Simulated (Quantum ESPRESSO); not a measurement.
# PtSe2: valence-band photoemission, part 11 of 16

Aim: the valence spectrum of PtSe2 from He I to hard X-rays, and which orbitals make each feature.

From the literature, measured:
- Band energy, bulk type-II Dirac point on Gamma-A at kz = 0.37 c*, against Fermi level: -1.48 eV (ARPES; single crystal cleaved in situ; 20 K). “Experimental evidence of type-II Dirac fermions in PtSe2”, 2017, arxiv:1703.04242.

Quantum ESPRESSO 7.5; DFT, PBE, plane waves, ultrasoft GBRV pseudopotentials, scalar-relativistic (the session's first sound run).

So far. Step 6 (With spin–orbit coupling: self-consistent run): The run ends at a pressure of 7.50 GPa, with forces up to 0.58 eV/Å. Step 10 (Another volume: self-consistent run): The run ends at a pressure of 1.67 GPa, with forces up to 0.086 eV/Å.

The database entry behind the starting cell has ideal inner coordinates that were not refined, so it need not match the best structure at ambient conditions.

## 13. Another volume: bands

The bands are solved at chosen points on the fixed potential.

Input file bands.in:

```
&control
  calculation = 'bands'
  prefix = 'pes'
  outdir = './tmp'
  pseudo_dir = './pp'
  verbosity = 'high'
/
&system
  ibrav = 0
  nat = 3
  ntyp = 2
  ecutwfc = 40.0
  ecutrho = 200.0
  occupations = 'smearing'
  nbnd = 24
  smearing = 'fd'
  degauss = 0.00147
/
&electrons
  conv_thr = 1.8e-08
  mixing_beta = 0.5
  electron_maxstep = 120
  diago_full_acc = .true.
/
ATOMIC_SPECIES
Pt 195.0840 pt_pbe_v1.4.uspp.F.UPF
Se 78.9710 se_pbe_v1.uspp.F.UPF
CELL_PARAMETERS angstrom
 3.773005620 0.000000000 0.000000000
 -1.886502810 3.267518715 0.000000000
 0.000000000 0.000000000 5.128612902
ATOMIC_POSITIONS crystal
Pt 0.000000000 0.000000000 0.000000000
Se 0.666666667 0.333333333 0.750000000
Se 0.333333333 0.666666667 0.250000000
K_POINTS crystal
93
 0.00000000 0.00000000 0.00000000 1
 0.05000000 0.00000000 0.00000000 1
 0.10000000 0.00000000 0.00000000 1
 0.15000000 0.00000000 0.00000000 1
 0.20000000 0.00000000 0.00000000 1
 0.25000000 0.00000000 0.00000000 1
 ! [... 85 more points ...]
 0.33333300 0.33333300 0.05000000 1
 0.33333300 0.33333300 0.00000000 1
```

Started as:

```bash
$ OMP_NUM_THREADS=1 mpirun -n 4 pw.x -nk 4 -in bands.in > bands.out
```

Output:

```text
[banner, memory and clock lines left out]
Program PWSCF v.7.5 starts

          URL

     Atomic positions and unit cell read from directory:
     ./tmp/pes.save/

     Message from routine setup:
     using ibrav=0 with symmetry is DISCOURAGED, use correct ibrav instead

     G-vector sticks info

     bravais-lattice index     =            0
     lattice parameter (alat)  =       7.1299  a.u.
     unit-cell volume          =     426.6798 (a.u.)^3
     number of atoms/cell      =            3
     number of atomic types    =            2
     number of electrons       =        28.00
     number of Kohn-Sham states=           24
     kinetic-energy cutoff     =      40.0000  Ry
     charge density cutoff     =     200.0000  Ry
     Exchange-correlation= SLA  PW   PBE  PBE
                           (   1   4   3   4   0   0   0)

     celldm(1)=   7.129947  celldm(2)=   0.000000  celldm(3)=   0.000000
     celldm(4)=   0.000000  celldm(5)=   0.000000  celldm(6)=   0.000000

     crystal axes: (cart. coord. in units of alat)
               a(1) = (   1.000000   0.000000   0.000000 )
               a(2) = (  -0.500000   0.866025   0.000000 )
               a(3) = (   0.000000   0.000000   1.359291 )

     reciprocal axes: (cart. coord. in units 2 pi/alat)
               b(1) = (  1.000000  0.577350 -0.000000 )
               b(2) = (  0.000000  1.154701  0.000000 )
               b(3) = (  0.000000 -0.000000  0.735678 )

     PseudoPot. # 1 for Pt read from file:
     ./pp/pt_pbe_v1.4.uspp.F.UPF
     Pseudo is Ultrasoft + core correction, Zval = 16.0
     Generated by new atomic code, or converted to UPF format
     Using radial grid of  985 points,  6 beta functions with:
                l(1) =   0
                l(2) =   0
                l(3) =   1
                l(4) =   1
                l(5) =   2
                l(6) =   2
     Q(r) pseudized with  8 coefficients,  rinner =    1.300   1.300   1.300
                                                       1.300   1.300

     PseudoPot. # 2 for Se read from file:
     ./pp/se_pbe_v1.uspp.F.UPF
     Pseudo is Ultrasoft + core correction, Zval =  6.0
     Generated by new atomic code, or converted to UPF format
     Using radial grid of  877 points,  6 beta functions with:
                l(1) =   0
                l(2) =   0
                l(3) =   1
                l(4) =   1
                l(5) =   2
                l(6) =   2
     Q(r) pseudized with  8 coefficients,  rinner =    1.300   1.300   1.300
                                                       1.300   1.300

     atomic species   valence    mass     pseudopotential
     Pt               16.00   195.08400     Pt( 1.00)
     Se                6.00    78.97100     Se( 1.00)

     12 Sym. Ops., with inversion, found

                                    s                        frac. trans.

      isym =  1     identity

 cryst.   s( 1) = (     1          0          0      )
                  (     0          1          0      )
                  (     0          0          1      )

 cart.    s( 1) = (  1.0000000  0.0000000  0.0000000 )
                  (  0.0000000  1.0000000  0.0000000 )
                  (  0.0000000  0.0000000  1.0000000 )

      isym =  2     180 deg rotation - cart. axis [1,0,0]

 cryst.   s( 2) = (     1          0          0      )
                  (    -1         -1          0      )
                  (     0          0         -1      )

 cart.    s( 2) = (  1.0000000  0.0000000  0.0000000 )
                  (  0.0000000 -1.0000000  0.0000000 )
                  (  0.0000000  0.0000000 -1.0000000 )

      isym =  3     120 deg rotation - cryst. axis [0,0,1]

 cryst.   s( 3) = (     0          1          0      )
                  (    -1         -1          0      )
                  (     0          0          1      )

 cart.    s( 3) = ( -0.5000000 -0.8660254  0.0000000 )
                  (  0.8660254 -0.5000000  0.0000000 )
                  (  0.0000000  0.0000000  1.0000000 )

      isym =  4     120 deg rotation - cryst. axis [0,0,-1]

 cryst.   s( 4) = (    -1         -1          0      )
                  (     1          0          0      )
                  (     0          0          1      )

 cart.    s( 4) = ( -0.5000000  0.8660254  0.0000000 )
                  ( -0.8660254 -0.5000000  0.0000000 )
                  (  0.0000000  0.0000000  1.0000000 )

      isym =  5     180 deg rotation - cryst. axis [0,1,0]

 cryst.   s( 5) = (    -1         -1          0      )
[...]
cart.    s( 5) = ( -0.5000000 -0.8660254  0.0000000 )
[...]
isym =  6     180 deg rotation - cryst. axis [1,1,0]

 cryst.   s( 6) = (     0          1          0      )
[...]
cart.    s( 6) = ( -0.5000000  0.8660254  0.0000000 )
[...]
isym =  7     inversion

 cryst.   s( 7) = (    -1          0          0      )
[...]
cart.    s( 7) = ( -1.0000000 -0.0000000  0.0000000 )
[...]
isym =  8     inv. 180 deg rotation - cart. axis [1,0,0]

 cryst.   s( 8) = (    -1          0          0      )
[...]
cart.    s( 8) = ( -1.0000000 -0.0000000  0.0000000 )
[...]
isym =  9     inv. 120 deg rotation - cryst. axis [0,0,1]

 cryst.   s( 9) = (     0         -1          0      )
[...]
cart.    s( 9) = (  0.5000000  0.8660254  0.0000000 )
[...]
isym = 10     inv. 120 deg rotation - cryst. axis [0,0,-1]

 cryst.   s(10) = (     1          1          0      )
[...]
cart.    s(10) = (  0.5000000 -0.8660254  0.0000000 )
[...]
isym = 11     inv. 180 deg rotation - cryst. axis [0,1,0]

 cryst.   s(11) = (     1          1          0      )
                  (     0         -1          0      )
                  (     0          0          1      )

 cart.    s(11) = (  0.5000000  0.8660254  0.0000000 )
                  (  0.8660254 -0.5000000  0.0000000 )
                  (  0.0000000  0.0000000  1.0000000 )

      isym = 12     inv. 180 deg rotation - cryst. axis [1,1,0]

 cryst.   s(12) = (     0         -1          0      )
                  (    -1          0          0      )
                  (     0          0          1      )

 cart.    s(12) = (  0.5000000 -0.8660254  0.0000000 )
                  ( -0.8660254 -0.5000000  0.0000000 )
                  (  0.0000000  0.0000000  1.0000000 )

   Cartesian axes

     site n.     atom                  positions (alat units)
         1        Pt     tau(   1) = (   0.0000000   0.0000000   0.0000000  )
[...]
k(    5) = (   0.2000000   0.1154701   0.0000000), wk =   0.0215054
        k(    6) = (   0.2500000   0.1443376   0.0000000), wk =   0.0215054
        k(    7) = (   0.3000000   0.1732051   0.0000000), wk =   0.0215054
        k(    8) = (   0.3500000   0.2020726   0.0000000), wk =   0.0215054
        k(    9) = (   0.4000000   0.2309401   0.0000000), wk =   0.0215054
        k(   10) = (   0.4500000   0.2598076   0.0000000), wk =   0.0215054
        k(   11) = (   0.5000000   0.2886751   0.0000000), wk =   0.0215054
        k(   12) = (   0.4833333   0.3175426   0.0000000), wk =   0.0215054
        k(   13) = (   0.4666666   0.3464100   0.0000000), wk =   0.0215054
        k(   14) = (   0.4499999   0.3752775   0.0000000), wk =   0.0215054
        k(   15) = (   0.4333332   0.4041450   0.0000000), wk =   0.0215054
        k(   16) = (   0.4166665   0.4330124   0.0000000), wk =   0.0215054
[...]
cryst. coord.
[...]
k(   86) = (   0.3333330   0.3333330   0.3500000), wk =   0.0215054
        k(   87) = (   0.3333330   0.3333330   0.3000000), wk =   0.0215054
        k(   88) = (   0.3333330   0.3333330   0.2500000), wk =   0.0215054
        k(   89) = (   0.3333330   0.3333330   0.2000000), wk =   0.0215054
        k(   90) = (   0.3333330   0.3333330   0.1500000), wk =   0.0215054
        k(   91) = (   0.3333330   0.3333330   0.1000000), wk =   0.0215054
        k(   92) = (   0.3333330   0.3333330   0.0500000), wk =   0.0215054
        k(   93) = (   0.3333330   0.3333330   0.0000000), wk =   0.0215054

     Dense  grid:    20341 G-vectors     FFT dimensions: (  36,  36,  45)

     Smooth grid:    14649 G-vectors     FFT dimensions: (  30,  30,  40)

     Dynamical RAM for                 wfc:       0.67 MB

     Dynamical RAM for     wfc (w. buffer):       0.67 MB

     Dynamical RAM for           str. fact:       0.62 MB

     Dynamical RAM for           local pot:       0.00 MB

     Dynamical RAM for          nlocal pot:       1.50 MB

     Dynamical RAM for                qrad:       2.27 MB

     Dynamical RAM for          rho,v,vnew:       2.27 MB

     Dynamical RAM for           G-vectors:       1.28 MB

     Dynamical RAM for          h,s,v(r/c):       0.11 MB

     Dynamical RAM for          <psi|beta>:       0.02 MB

     Dynamical RAM for                 psi:       1.34 MB

     Dynamical RAM for                hpsi:       1.34 MB

     Dynamical RAM for                spsi:       1.34 MB

     Dynamical RAM for      wfcinit/wfcrot:       1.35 MB

     Dynamical RAM for           addusdens:      14.82 MB

     The potential is recalculated from file :
     ./tmp/pes.save/charge-density

     negative rho (up, down):  1.734E-01 0.000E+00
     Starting wfcs are   20 randomized atomic wfcs +    4 random wfcs

     Band Structure Calculation
     Davidson diagonalization with overlap

     Computing kpt #:     1  of    24 on this pool

     Computing kpt #:     2  of    24 on this pool

     Computing kpt #:     3  of    24 on this pool

     Computing kpt #:     4  of    24 on this pool

     Computing kpt #:     5  of    24 on this pool

     Computing kpt #:     6  of    24 on this pool

     Computing kpt #:     7  of    24 on this pool

     Computing kpt #:     8  of    24 on this pool

     Computing kpt #:     9  of    24 on this pool

     Computing kpt #:    10  of    24 on this pool

     Computing kpt #:    11  of    24 on this pool

     Computing kpt #:    12  of    24 on this pool

     Computing kpt #:    13  of    24 on this pool

     Computing kpt #:    14  of    24 on this pool

     Computing kpt #:    15  of    24 on this pool

     Computing kpt #:    16  of    24 on this pool

     Computing kpt #:    17  of    24 on this pool

     Computing kpt #:    18  of    24 on this pool

     Computing kpt #:    19  of    24 on this pool

     Computing kpt #:    20  of    24 on this pool

     Computing kpt #:    21  of    24 on this pool

     Computing kpt #:    22  of    24 on this pool

     Computing kpt #:    23  of    24 on this pool

     Computing kpt #:    24  of    24 on this pool

     ethr =  6.43E-11,  avg # of iterations = 56.9

     End of band structure calculation

          k = 0.0000 0.0000 0.0000 (  1813 PWs)   bands (ev):

   -43.1846 -43.1846 -43.0969  -4.8530  -2.2530   3.6584   4.3478   4.3478
     6.7128   6.7128   8.0472   9.4903   9.4903  10.9048  11.9169  11.9169
    14.2254  14.4586  17.8298  17.8298  22.1640  22.7428  22.7428  22.7866

          k = 0.0500 0.0289 0.0000 (  1809 PWs)   bands (ev):

   -43.1848 -43.1846 -43.0968  -4.8263  -2.2642   3.6908   4.3652   4.3665
     6.6785   6.6925   7.9928   9.3776   9.4676  10.8302  11.8558  11.9207
    14.4387  14.6290  17.7060  17.9207  21.7084  22.0357  22.1794  22.3832

          k = 0.1000 0.0577 0.0000 (  1823 PWs)   bands (ev):

   -43.1856 -43.1848 -43.0968  -4.7473  -2.2967   3.7862   4.4160   4.4225
     6.5643   6.6375   7.8262   9.1272   9.3927  10.5869  11.7838  11.9418
    14.9139  15.0899  17.4425  18.1759  20.7205  21.3567  21.3749  22.6593

          k = 0.1500 0.0866 0.0000 (  1807 PWs)   bands (ev):

   -43.1866 -43.1851 -43.0966  -4.6191  -2.3482   3.9387   4.4960   4.5166
     6.3358   6.5636   7.5811   8.8827   9.2527  10.1964  11.7858  11.9988
    15.4046  15.6251  17.3382  18.5350  19.8707  20.6223  20.8301  22.7515

          k = 0.2000 0.1155 0.0000 (  1807 PWs)   bands (ev):

   -43.1880 -43.1854 -43.0964  -4.4468  -2.4155   4.1333   4.5970   4.6514
     5.9663   6.4922   7.3560   8.6843   9.0441   9.7373  11.8062  12.0997
    15.5009  16.1907  17.6989  18.8437  19.2110  20.0617  20.5357  22.7718

          k = 0.2500 0.1443 0.0000 (  1818 PWs)   bands (ev):

   -43.1895 -43.1858 -43.0962  -4.2385  -2.4952   4.3279   4.7068   4.8315
[...]
k = 0.3000 0.1732 0.0000 (  1826 PWs)   bands (ev):

[...]
k = 0.3500 0.2021 0.0000 (  1834 PWs)   bands (ev):

[...]
k = 0.4000 0.2309 0.0000 (  1828 PWs)   bands (ev):

[...]
k = 0.4500 0.2598 0.0000 (  1836 PWs)   bands (ev):

[...]
k = 0.5000 0.2887 0.0000 (  1840 PWs)   bands (ev):

[...]
k = 0.4833 0.3175 0.0000 (  1840 PWs)   bands (ev):

[...]
k = 0.4667 0.3464 0.0000 (  1836 PWs)   bands (ev):

[...]
k = 0.4500 0.3753 0.0000 (  1832 PWs)   bands (ev):

[...]
k = 0.4333 0.4041 0.0000 (  1840 PWs)   bands (ev):

[...]
k = 0.4167 0.4330 0.0000 (  1826 PWs)   bands (ev):

[...]
k = 0.3333 0.5773 0.2575 (  1833 PWs)   bands (ev):

[...]
k = 0.3333 0.5773 0.2207 (  1845 PWs)   bands (ev):

[...]
k = 0.3333 0.5773 0.1839 (  1830 PWs)   bands (ev):

[...]
k = 0.3333 0.5773 0.1471 (  1830 PWs)   bands (ev):

[...]
k = 0.3333 0.5773 0.1104 (  1836 PWs)   bands (ev):

[...]
k = 0.3333 0.5773 0.0736 (  1836 PWs)   bands (ev):

[...]
6.0019   6.0019   6.9378   7.8364   8.6624   8.6624  10.7296  10.7296
    14.7483  18.0934  19.2055  19.2055  20.6849  21.3439  21.3440  24.5814

          k = 0.3333 0.5773 0.0368 (  1821 PWs)   bands (ev):

   -43.1916 -43.1916 -43.0953  -2.9846  -2.9846   3.8961   4.6861   4.6861
     5.9847   5.9847   6.9386   7.9294   8.7336   8.7337  10.5870  10.5870
    14.6017  18.0907  19.2430  19.2430  20.7391  21.5443  21.5443  24.5038

          k = 0.3333 0.5773 0.0000 (  1827 PWs)   bands (ev):

   -43.1916 -43.1916 -43.0953  -2.9852  -2.9852   3.8856   4.6952   4.6952
     5.9786   5.9786   6.9387   7.9619   8.7605   8.7605  10.5358  10.5358
    14.5512  18.0898  19.2538  19.2538  20.7585  21.6229  21.6229  24.4587

     XML data file, pseudopotentials, collected wavefunctions

                                        0.00s GPU  (    1593 calls)
```

Run time: 23 s. Hardware: 4 MPI ranks of Arm Neoverse V2, shared host.

The electronic bands at the labelled points (eV, zero at the Fermi level; # counts the bands kept):

```
    point     #6     #7     #8     #9    #10    #11   #12   #13
        Γ  -2.52  -1.08  -1.08   0.34   1.35   1.35  3.66  3.89
  halfway  -3.36  -2.08  -1.79  -1.29   1.20   1.67  4.75  6.15
        M  -3.43  -3.38  -3.31  -2.93   0.60   2.17  4.62  5.79
  halfway  -3.43  -3.16  -2.75  -1.75   0.31   0.97  4.31  6.64
        K  -3.63  -2.61  -1.81  -1.81  -0.03  -0.03  3.98  7.52
  halfway  -3.38  -2.47  -2.20  -0.51   0.59   1.47  4.96  6.52
        Γ  -2.52  -1.08  -1.08   0.34   1.35   1.35  3.66  3.89
  halfway  -2.58  -1.30  -1.30  -0.84   1.74   1.74  4.12  5.04
        A  -2.85  -1.78  -1.49  -1.49   2.12   2.12  4.78  6.02
  halfway  -3.26  -1.55  -1.48  -1.35   0.49   1.08  4.31  5.99
        L  -3.39  -3.13  -2.77  -1.38   0.91   1.35  4.38  4.82
  halfway  -3.45  -3.44  -2.39  -2.12   1.33   1.79  5.03  5.81
        H  -4.01  -3.53  -2.44  -2.44   1.85   1.85  6.24  7.20
  halfway  -3.27  -1.80  -1.55  -1.49   0.15   1.30  5.10  6.11
        A  -2.85  -1.78  -1.49  -1.49   2.12   2.12  4.78  6.02
jump to L  -3.39  -3.13  -2.77  -1.38   0.91   1.35  4.38  4.82
  halfway  -3.39  -3.17  -3.10  -2.22   1.26   1.51  3.87  5.23
        M  -3.43  -3.38  -3.31  -2.93   0.60   2.17  4.62  5.79
jump to H  -4.01  -3.53  -2.44  -2.44   1.85   1.85  6.24  7.20
  halfway  -3.65  -3.23  -2.20  -2.20   0.90   0.90  5.04  7.54
        K  -3.63  -2.61  -1.81  -1.81  -0.03  -0.03  3.98  7.52
```

Of the bands kept, 3 cross the Fermi level on this path.

[end of part 11 of 16]

[Logs are printed without paths, hosts, clocks, repeated set-up lines and the standing remarks that a program may print on its own settings, such as how far it seeks lower states.]

[Hosts, paths, dates, database ids (printed as entryN), source tags and the programs' standing remarks are cut or masked in the printed files.]

[Maps of the electrostatic potential energy from the unnamed code leave out the sawtooth potential of an applied field or a dipole correction, so their vacuum need not be flat; work functions include it.]

[Peak lists hold at most the 14 tallest peaks of each spectrum; further lines can be left out.]
